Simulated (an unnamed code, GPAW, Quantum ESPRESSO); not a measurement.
# Monolayer MgCl2: surface electronic structure, part 2 of 3

Wanted: the bands by layer, the work function or ionisation potential, and valence spectra of monolayer MgCl2.

unnamed code, Quantum ESPRESSO 7.5 and GPAW 26.7.0; DFT, LDA, plane-wave PAW, default files, scalar-relativistic (the session's first sound run).

So far, gap on the k-mesh (eV): step 2 (the crystal that the slab is cut from) 4.51.

**4. Bands by layer (continued)**

Shapes are the site's partial DOS without matrix elements, which overweights lines from ligand s bands. Emission peaks, by row:

```csv
line,energy (eV),height (%)
Cl K-beta,-1.389,93.17
Cl K-beta,-0.6393,100
"Cl K-beta, E along x",-1.439,93.28
"Cl K-beta, E along x",-0.2393,91.77
"Cl K-beta, E along y",-1.439,93.28
"Cl K-beta, E along y",-0.2393,91.77
"Cl K-beta, E along z",-0.7393,145.5
"Cl L2,3",-12.64,100
"Mg L2,3",-12.79,42.63
"Mg L2,3",-2.739,100
```

Recipe: projected DOS times atomic cross section and asymmetry factor (linear light, 0° from the polarisation), occupied states only, Fermi edge at 77 K, a Lorentzian width of 0.2 eV growing by 0.05 eV per eV of binding energy, and a resolution of 0.6 eV. Each atom is damped by exp[−depth/(λ cos θ)], θ = 0° from the normal, λ from the universal curve. Curves are cut 10 eV under the photon energy, above any shell that the free atom's threshold puts out of reach, or at the lower edge of the window: 11.2 eV at 21.2 eV, 14.8 eV at 40.8 eV, 14.8 eV at 1486.7 eV and 14.8 eV at 8047.8 eV. A star in tables and legends marks shells that hold the states left over by the projection (0.9 % of the filled ones), a stand-in for orbitals that the files don't project on. Matrix elements of the solid and inelastic losses aren't modelled, nor non-dipole terms, which matter above 3 keV.

How the area divides among the shells (%):

```csv
shell,21.2 eV,40.8 eV,1486.7 eV,8047.8 eV
Cl 3s,0.0,63.4,59.4,90.1
Cl 3p,99.9,32.6,39.5,8.7
Mg 3s,0.1,3.6,1.1,1.2
```

Cross sections used, in Mb an electron:

```csv
shell,21.2 eV,40.8 eV,1486.7 eV,8047.8 eV
Cl 3s,-,0.19,0.0012,2.0e-5
Cl 3p,2.7,0.12,3.8e-4,1.4e-6
Mg 3s,0.12,0.085,1.8e-4,2.0e-6
```

Regions along c: top from 9.8 to 14.1 Å, middle from 8.2 to 9.4 Å.

States with weight above 0.08 nearest the zero at M of the zone, within the window kept, -3.0 to 7.6 eV (levels that the program groups as degenerate share a row):

```csv
E (eV),"weight, total","weight, top","weight, middle"
-2.98,1.00,0.31,0.18
-1.78,1.00,0.37,0.07
-1.37,1.00,0.33,0.15
-0.90,2.00,0.55,0.57
-0.39,1.00,0.39,0.06
6.96,2.00,0.59,0.43
```

States with weight above 0.08 nearest the zero at Γ of the zone, within the window kept, -3.0 to 7.6 eV (levels that the program groups as degenerate share a row):

```csv
E (eV),"weight, total","weight, top","weight, middle"
-1.77,1.00,0.27,0.32
-1.37,2.00,0.68,0.26
-0.63,1.00,0.28,0.25
-0.06,2.00,0.75,0.16
5.18,1.00,0.31,0.18
6.31,1.00,0.35,0.12
```

States with weight above 0.08 nearest the zero at X of the zone, within the window kept, -3.0 to 7.6 eV (levels that the program groups as degenerate share a row):

```csv
E (eV),"weight, total","weight, top","weight, middle"
-2.83,1.00,0.56,0.18
-1.70,1.00,0.23,0.23
-1.20,1.00,0.00,0.11
-0.76,1.00,0.12,0.23
-0.39,1.00,0.33,0.15
0.00,1.00,0.74,0.09
6.77,1.00,0.10,0.24
```

The largest force component on a free atom is 0.048 eV/Å, a little over the usual target of 0.03 eV/Å.

**5. Quantum ESPRESSO: self-consistent run**

This step: DFT, LDA, plane waves, ultrasoft GBRV pseudopotentials, scalar-relativistic (Quantum ESPRESSO 7.5).

The main run's cell is run in Quantum ESPRESSO, with other potentials, to see which digits hang on the program.

Input file scf.in:

```
&control
  calculation = 'scf'
  prefix = 'pes'
  outdir = './tmp'
  pseudo_dir = './pp'
  tprnfor = .true.
/
&system
  ibrav = 0
  nat = 3
  ntyp = 2
  ecutwfc = 40.0
  ecutrho = 200.0
  occupations = 'smearing'
  nbnd = 20
  smearing = 'fd'
  degauss = 0.00147
/
&electrons
  conv_thr = 1.8e-08
  mixing_beta = 0.3
  electron_maxstep = 120
  mixing_mode = 'local-TF'
/
ATOMIC_SPECIES
Cl 35.4500 cl_lda_v1.4.uspp.F.UPF
Mg 24.3050 mg_lda_v1.4.uspp.F.UPF
CELL_PARAMETERS angstrom
 3.933483000 0.000000000 0.000000000
 0.000000000 3.933483000 0.000000000
 0.000000000 0.000000000 17.661942905
ATOMIC_POSITIONS crystal
Cl 0.000000000 0.500000000 0.571290077
Mg 0.500000000 0.500000000 0.500000000
Cl 0.500000000 0.000000000 0.428709923
K_POINTS automatic
8 8 1 0 0 0
```

The run is started by

```
> OMP_NUM_THREADS=1 mpirun -n 4 pw.x -nk 4 -in scf.in > scf.out
```

This step gave:

| Item | Value |
| --- | --- |
| free energy | -2612.4393 eV |
| Fermi energy | -4.167 eV |
| gap on the k-mesh | 5.186 eV |

**6. Quantum ESPRESSO: planar potential**

pp.x writes the bare plus Hartree potential and average.x takes its planar mean, whose flat part in the vacuum is the vacuum level.

Input file pp.in:

```
&inputpp
  prefix = 'pes'
  outdir = './tmp'
  filplot = 'v.dat'
  plot_num = 11
/
```

Input file average.in:

```
1
v.dat
1.0
400
3
3.779
```

The run is started by

```
> OMP_NUM_THREADS=1 pp.x -in pp.in > pp.out
> OMP_NUM_THREADS=1 average.x < average.in > average.out
```

Numbers from this step:

```yaml
ionisation_potential_upper_face: 8.218 eV
upper_vacuum_level_less_the_lowest_empty_level_kohn_sham_affinity: 3.032 eV
ionisation_potential_lower_face: 8.218 eV
```

From the valence-band maximum. The planar mean, electrostatic potential by z:

```csv
z (Å),"planar mean, electrostatic potential (eV)"
0.0,8.22
0.5,8.22
1.0,8.22
1.5,8.22
2.0,8.22
2.5,8.22
3.0,8.22
3.5,8.22
4.0,8.22
4.5,8.22
5.0,8.21
5.5,8.19
6.0,8.07
6.5,7.38
7.0,3.81
7.5,-4.51
8.0,-1.07
8.5,-0.187
9.0,-1.16
9.5,0.491
10.0,-4.81
10.5,0.991
11.0,6.78
11.5,7.95
12.0,8.17
12.5,8.21
13.0,8.22
13.5,8.22
14.0,8.22
14.5,8.22
15.0,8.22
15.5,8.22
16.0,8.22
16.5,8.22
17.0,8.22
17.5,8.22
```

**7. Projected DOS and spectra**

projwfc.x splits the states by atom and shell, which the spectra need, since each shell has its own cross section.

Input file projwfc.in:

```
&projwfc
  prefix = 'pes'
  outdir = './tmp'
  filpdos = 'pes'
  ngauss = 0
  degauss = 0.00882
  DeltaE = 0.05
  Emin = -34.17
  Emax = 7.83
/
```

The run is started by

```
> OMP_NUM_THREADS=1 mpirun -n 4 projwfc.x -in projwfc.in > projwfc.out
```

Numbers from this step:

```yaml
gap_from_the_dos_mesh: 5.186 eV
share_of_occupied_states_in_no_projected_shell: 0.0089 of the occupied states in the window
```

**8. Quantum ESPRESSO: bands**

The bands are solved at chosen points on the fixed potential, and their plane-wave coefficients give each state's share by layer.

Input file bands.in:

```
&control
  calculation = 'bands'
  prefix = 'pes'
  outdir = './tmp'
  pseudo_dir = './pp'
  verbosity = 'high'
/
&system
  ibrav = 0
  nat = 3
  ntyp = 2
  ecutwfc = 40.0
  ecutrho = 200.0
  occupations = 'smearing'
  nbnd = 20
  smearing = 'fd'
  degauss = 0.00147
/
&electrons
  conv_thr = 1.8e-08
  mixing_beta = 0.3
  electron_maxstep = 120
  mixing_mode = 'local-TF'
  diago_full_acc = .true.
/
ATOMIC_SPECIES
Cl 35.4500 cl_lda_v1.4.uspp.F.UPF
Mg 24.3050 mg_lda_v1.4.uspp.F.UPF
CELL_PARAMETERS angstrom
 3.933483000 0.000000000 0.000000000
 0.000000000 3.933483000 0.000000000
 0.000000000 0.000000000 17.661942905
ATOMIC_POSITIONS crystal
Cl 0.000000000 0.500000000 0.571290077
Mg 0.500000000 0.500000000 0.500000000
Cl 0.500000000 0.000000000 0.428709923
K_POINTS crystal
48
 0.50000000 0.50000000 0.00000000 1
 0.47500000 0.47500000 0.00000000 1
 0.45000000 0.45000000 0.00000000 1
 0.42500000 0.42500000 0.00000000 1
 0.40000000 0.40000000 0.00000000 1
 0.37500000 0.37500000 0.00000000 1
 ! [... 40 more points ...]
 0.50000000 0.42857143 0.00000000 1
 0.50000000 0.46428571 0.00000000 1
```

The run is started by

```
> OMP_NUM_THREADS=1 mpirun -n 4 pw.x -nk 4 -in bands.in > bands.out
```

A(k,E), total over k along the path and E. Zero: valence-band maximum.

Values in eV⁻¹, 12 rows by 16 columns, each cell a mean:
```
1.58 1.29 0.64 0.82 1.10 0.79 0.70 0.75 0.85 0.91 0.80 0.82 0.56 0.09 1.27 1.58
0.04 0.03 0.02 0.03 0.45 0.86 0.87 0.86 0.81 0.26 0.04 0.03 0.02 0.01 0.03 0.04
0.01 0.01 0.01 0.01 0.02 0.06 0.19 0.10 0.03 0.02 0.01 0.01 0.01 0.01 0.01 0.01
0.01 0.01 0.01 0.01 0.01 0.02 0.02 0.02 0.02 0.01 0.01 0.01 0.01 0.01 0.01 0.01
0.02 0.02 0.02 0.02 0.02 0.02 0.02 0.02 0.02 0.02 0.02 0.02 0.02 0.02 0.02 0.02
0.04 0.04 0.04 0.05 0.05 0.06 0.06 0.06 0.06 0.06 0.05 0.05 0.05 0.04 0.04 0.04
0.83 0.90 0.97 1.22 1.73 1.87 1.89 1.86 1.75 1.67 1.62 1.59 1.46 1.04 0.91 0.83
2.60 2.54 2.50 2.34 2.12 2.31 2.37 2.34 2.36 2.26 2.10 2.05 2.32 2.69 2.61 2.60
0.92 1.07 1.48 1.55 1.29 0.97 0.85 0.91 1.06 1.12 1.04 0.93 0.86 0.93 0.97 0.92
0.75 0.65 0.24 0.07 0.05 0.04 0.04 0.04 0.05 0.09 0.38 0.53 0.51 0.52 0.70 0.75
0.03 0.02 0.02 0.02 0.02 0.01 0.01 0.01 0.02 0.02 0.02 0.02 0.02 0.02 0.02 0.03
0.01 0.01 0.01 0.01 0.01 0.01 0.01 0.01 0.01 0.01 0.01 0.01 0.01 0.01 0.01 0.01
```
Columns: k along the path (Å⁻¹) from 0 to 2.73; rows upwards: E (eV) from -6.10 to 7.30.

Peaks of A(k,E) at the labelled points: for each region the eleven nearest the zero at most, each over 6 % of that point's highest, and the highest may be left out; weight and spread sum the levels within three half widths or 0.3 eV, so near peaks share levels. Peaks of the spectral function, the first 40 of 56 rows:

```csv
point,weight on,E (eV),A (1/eV),weight near the peak,rms spread of levels (eV)
M,total,-2.98,4.022,1,0
M,total,-1.78,4.218,1,0
M,total,-1.38,4.335,1,0
M,total,-0.9,8.193,2,0
M,total,-0.38,4.201,1,0
M,total,6.96,7.854,2,0
M,top,-2.98,1.248,0.31,0
M,top,-1.78,1.572,0.376,0
M,top,-1.38,1.426,0.33,0
M,top,-0.9,2.258,0.546,0
M,top,-0.38,1.619,0.391,0
M,top,6.96,2.314,0.589,0
M,middle,-2.98,0.695,0.173,0
M,middle,-1.78,0.313,0.067,0
M,middle,-1.38,0.684,0.155,0
M,middle,-0.9,2.271,0.565,0
M,middle,-0.38,0.279,0.056,0
M,middle,6.96,1.641,0.418,0
Γ,total,-1.76,4.284,1,0
Γ,total,-1.36,8.155,2,0
Γ,total,-0.62,4.226,1,0
Γ,total,-0.06,8.073,2,0
Γ,total,5.18,3.965,1,0
Γ,total,6.3,3.941,1,0
Γ,top,-1.76,1.196,0.274,0
Γ,top,-1.36,2.774,0.683,0
Γ,top,-0.62,1.183,0.275,0
Γ,top,-0.06,3.012,0.749,0
Γ,top,5.18,1.234,0.311,0
Γ,top,6.3,1.416,0.36,0
Γ,middle,-1.76,1.282,0.314,0
Γ,middle,-1.36,1.033,0.245,0
Γ,middle,-0.62,1.036,0.254,0
Γ,middle,-0.06,0.649,0.157,0
Γ,middle,5.18,0.686,0.173,0
Γ,middle,6.3,0.433,0.109,0
X,total,-2.82,4.001,1,0
X,total,-1.7,4.146,1,0
X,total,-1.2,4.26,1,0
X,total,-0.76,4.336,1,0
```

Levels are drawn here with a half width of 0.08 eV, so heights of A(k,E) don't compare between steps with other widths.

**9. GPAW, plane waves**

This step: DFT, LDA, PAW datasets of GPAW, plane waves, scalar-relativistic (GPAW 26.7.0).

GPAW, with its own PAW datasets and plane waves, is a further check on the main run's cell.

Input file run.py:

```python
import json
import numpy as np
from ase import Atoms
from ase.parallel import paropen
from gpaw import GPAW, PW, FermiDirac, Mixer, MixerDif, setup_paths

atoms = Atoms(['Cl', 'Mg', 'Cl'],
              cell=[[3.933483, 0.0, 0.0], [0.0, 3.933483, 0.0], [0.0, 0.0, 17.661943]],
              scaled_positions=[[0.0, 0.5, 0.57129], [0.5, 0.5, 0.5], [0.5, 0.0, 0.42871]],
              pbc=(True, True, True))
params = dict(mode=PW(420),
              xc='LDA',
              kpts={'size': (8, 8, 1), 'gamma': True},
              occupations=FermiDirac(0.02),
              nbands=-8,
              maxiter=200,
              txt='gs.txt',
              mixer=Mixer(0.05, 8, 80))
atoms.calc = calc = GPAW(**params)
atoms.get_potential_energy()
ef = calc.get_fermi_level()
nk, ns = len(calc.get_ibz_k_points()), calc.get_number_of_spins()
out = dict(free=atoms.get_potential_energy(force_consistent=True), ef=ef, nel=calc.get_number_of_electrons(), cell=atoms.cell[:], frac=atoms.get_scaled_positions(wrap=False),
           eig=[[calc.get_eigenvalues(k, s) for k in range(nk)] for s in range(ns)], forces=atoms.get_forces(apply_constraint=False))
out['v'] = calc.get_electrostatic_potential().mean(axis=(0, 1))
out['site_potential'] = calc.get_atomic_electrostatic_potentials()
dos = calc.dos(shift_fermi_level=False)
e = ef + np.arange(-30, 12, 0.05)
out['e'], out['dos'] = e - ef, dos.raw_dos(e, width=0.12)
kpts = [[0.5, 0.5, 0.0], [0.475, 0.475, 0.0], [0.45, 0.45, 0.0], [0.425, 0.425, 0.0], ..., [0.5, 0.464286, 0.0]]  # list cut here
bands = calc.fixed_density(kpts=kpts, symmetry='off', txt='bands.txt', convergence={'bands': -2})
out['band_e'] = [[bands.get_eigenvalues(k, s) for k in range(len(kpts))] for s in range(ns)]
bands.write('bands.gpw', mode='all')
with paropen('out.json', 'w') as f:
    json.dump(out, f, default=lambda a: a.tolist())
```

The run is started by

```
> OMP_NUM_THREADS=1 mpirun -n 4 gpaw python run.py > run.log
```

This step gave:

```yaml
free_energy: -11.43 eV
fermi_energy: -3.624 eV
gap_on_the_k_mesh: 5.191 eV
ionisation_potential_upper_face: 8.215 eV
upper_vacuum_level_less_the_lowest_empty_level_kohn_sham_affinity: 3.024 eV
ionisation_potential_lower_face: 8.215 eV
```

A(k,E), total over k along the path and E. Zero: valence-band maximum.

Values in eV⁻¹, 12 rows by 16 columns, each cell a mean:
```
0.71 0.22 0.09 0.46 1.04 0.94 0.91 0.92 0.96 0.90 0.84 0.74 0.16 0.07 0.20 0.71
0.03 0.03 0.02 0.03 0.21 0.88 0.91 0.91 0.61 0.08 0.03 0.02 0.02 0.02 0.03 0.03
0.02 0.01 0.01 0.01 0.03 0.05 0.10 0.07 0.04 0.02 0.02 0.01 0.01 0.01 0.01 0.02
0.01 0.01 0.01 0.01 0.02 0.02 0.03 0.03 0.02 0.02 0.02 0.01 0.01 0.01 0.01 0.01
0.02 0.02 0.02 0.02 0.02 0.03 0.03 0.03 0.03 0.02 0.02 0.02 0.02 0.02 0.02 0.02
0.04 0.04 0.04 0.05 0.05 0.06 0.06 0.06 0.06 0.05 0.05 0.05 0.05 0.04 0.04 0.04
0.23 0.35 0.61 0.84 0.98 1.35 1.56 1.48 1.22 1.09 1.03 0.99 0.86 0.58 0.34 0.23
2.64 2.55 2.32 2.12 1.98 1.70 1.58 1.63 1.89 2.12 2.30 2.30 2.11 2.28 2.54 2.64
1.77 1.77 1.77 1.91 2.45 2.49 2.39 2.44 2.25 1.58 1.38 1.40 1.70 1.82 1.78 1.77
0.92 0.94 0.94 0.77 0.23 0.12 0.10 0.11 0.27 0.83 0.92 0.93 0.94 0.94 0.93 0.92
0.10 0.08 0.06 0.04 0.03 0.03 0.03 0.03 0.03 0.04 0.06 0.07 0.07 0.07 0.08 0.10
0.02 0.02 0.02 0.02 0.02 0.02 0.01 0.01 0.02 0.02 0.02 0.02 0.02 0.02 0.02 0.02
```
Columns: k along the path (Å⁻¹) from 0 to 2.73; rows upwards: E (eV) from -5.27 to 6.90.

Peaks of A(k,E) at the labelled points: for each region the eleven nearest the zero at most, each over 6 % of that point's highest, and the highest may be left out; weight and spread sum the levels within three half widths or 0.3 eV, so near peaks share levels. Peaks of the spectral function, the first 40 of 53 rows:

```csv
point,weight on,E (eV),A (1/eV),weight near the peak,rms spread of levels (eV)
M,total,-2.99,3.231,1,0
M,total,-1.79,3.467,1,0
M,total,-1.37,3.676,1,0
M,total,-0.91,6.621,2,0
M,total,-0.39,3.468,1,0
M,top,-2.99,1.073,0.332,0
M,top,-1.79,1.366,0.399,0
M,top,-1.37,1.288,0.353,0
M,top,-0.91,1.915,0.57,0
M,top,-0.39,1.402,0.414,0
M,middle,-2.99,0.705,0.219,0
M,middle,-1.79,0.376,0.098,0
M,middle,-1.37,0.713,0.189,0
M,middle,-0.91,2.13,0.661,0
M,middle,-0.39,0.341,0.08,0
Γ,total,-1.77,3.61,1,0
Γ,total,-1.37,6.646,2,0
Γ,total,-0.63,3.516,1,0
Γ,total,-0.07,6.499,2,0
Γ,total,5.19,3.222,1,0
Γ,total,6.31,3.236,1,0
Γ,top,-1.77,1.053,0.282,0
Γ,top,-1.37,2.411,0.731,0
Γ,top,-0.63,1.048,0.29,0
Γ,top,-0.07,2.572,0.796,0
Γ,top,5.19,1.07,0.332,0
Γ,top,6.31,1.217,0.377,0
Γ,middle,-1.77,1.206,0.357,0
Γ,middle,-1.37,1.093,0.316,0
Γ,middle,-0.63,1.018,0.305,0
Γ,middle,-0.07,0.71,0.211,0
Γ,middle,5.19,0.702,0.219,0
Γ,middle,6.31,0.474,0.146,0
X,total,-2.83,3.237,1,0
X,total,-1.69,3.369,1,0
X,total,-1.21,3.53,1,0
X,total,-0.75,3.633,1,0
X,total,-0.39,3.671,1,0
X,total,-0.01,3.461,1,0
X,total,6.79,3.162,1,0
```

From the valence-band maximum. The planar mean, electrostatic potential by z:

z (Å), planar mean, electrostatic potential (eV) and a bar from the least value:
```
      0.0       8.21 ##############################
      0.5       8.21 ##############################
      1.0       8.21 ##############################
      1.5       8.21 ##############################
      2.0       8.21 ##############################
      2.5       8.21 ##############################
      3.0       8.21 ##############################
      3.5       8.21 ##############################
      4.0       8.21 ##############################
      4.5       8.21 ##############################
      5.0       8.21 ##############################
      5.5       8.19 ##############################
      6.0       8.06 ##############################
      6.5       7.38 ############################
      7.0       3.80 #####################
      7.5      -5.76 #
      8.0      -0.98 ###########
      8.5       0.22 #############
      9.0      -0.59 ############
      9.5       0.47 ##############
     10.0      -6.08 
     10.5       1.06 ###############
     11.0       6.75 ###########################
     11.5       7.95 #############################
     12.0       8.17 ##############################
     12.5       8.21 ##############################
     13.0       8.21 ##############################
     13.5       8.21 ##############################
     14.0       8.21 ##############################
     14.5       8.21 ##############################
     15.0       8.21 ##############################
     15.5       8.21 ##############################
     16.0       8.21 ##############################
     16.5       8.21 ##############################
     17.0       8.21 ##############################
     17.5       8.21 ##############################
```

The DOS has structure finer than the step of the table below, so its rows give means over 0.5 eV, whole bins alone (the curve runs from -14.2 to 7.98 eV). Peaks (eV: height): -12.52: 11.3, -2.72: 3.62, -1.42: 8.36, -0.72: 8.48, -0.12: 7.25, 7.18: 3.20, 7.88: 3.58.

The DOS by E, zero at the valence-band maximum; means over each step:

```csv
E (eV),DOS (states/eV/cell)
-13.5,3.5e-4
-13.0,1.82
-12.5,6.17
-12.0,0.0153
-11.5,0
-11.0,0
-10.5,0
-10.0,0
-9.5,0
-9.0,0
-8.5,0
-8.0,0
-7.5,0
-7.0,0
-6.5,0
-6.0,0
-5.5,0
-5.0,0
-4.5,0
-4.0,0
-3.5,2.8e-4
-3.0,1.27
-2.5,1.87
-2.0,1.81
-1.5,6.43
-1.0,3.53
-0.5,5.13
0.0,3.95
0.5,0.00596
1.0,0
1.5,0
2.0,0
2.5,0
3.0,0
3.5,0
4.0,0
4.5,0
5.0,0.0470
5.5,0.348
6.0,0.433
6.5,1.19
7.0,2.20
7.5,1.94
```

Levels are drawn here with a half width of 0.1 eV, so heights of A(k,E) don't compare between steps with other widths.

(Part 2 of 3 ends here.)

[Logs are printed without paths, hosts, clocks, repeated set-up lines and the standing remarks that a program may print on its own settings, such as how far it seeks lower states.]

[Hosts, paths, dates, database ids (printed as entryN), source tags and the programs' standing remarks are cut or masked in the printed files.]

[Maps of the electrostatic potential energy from the unnamed code leave out the sawtooth potential of an applied field or a dipole correction, so their vacuum need not be flat; work functions include it.]
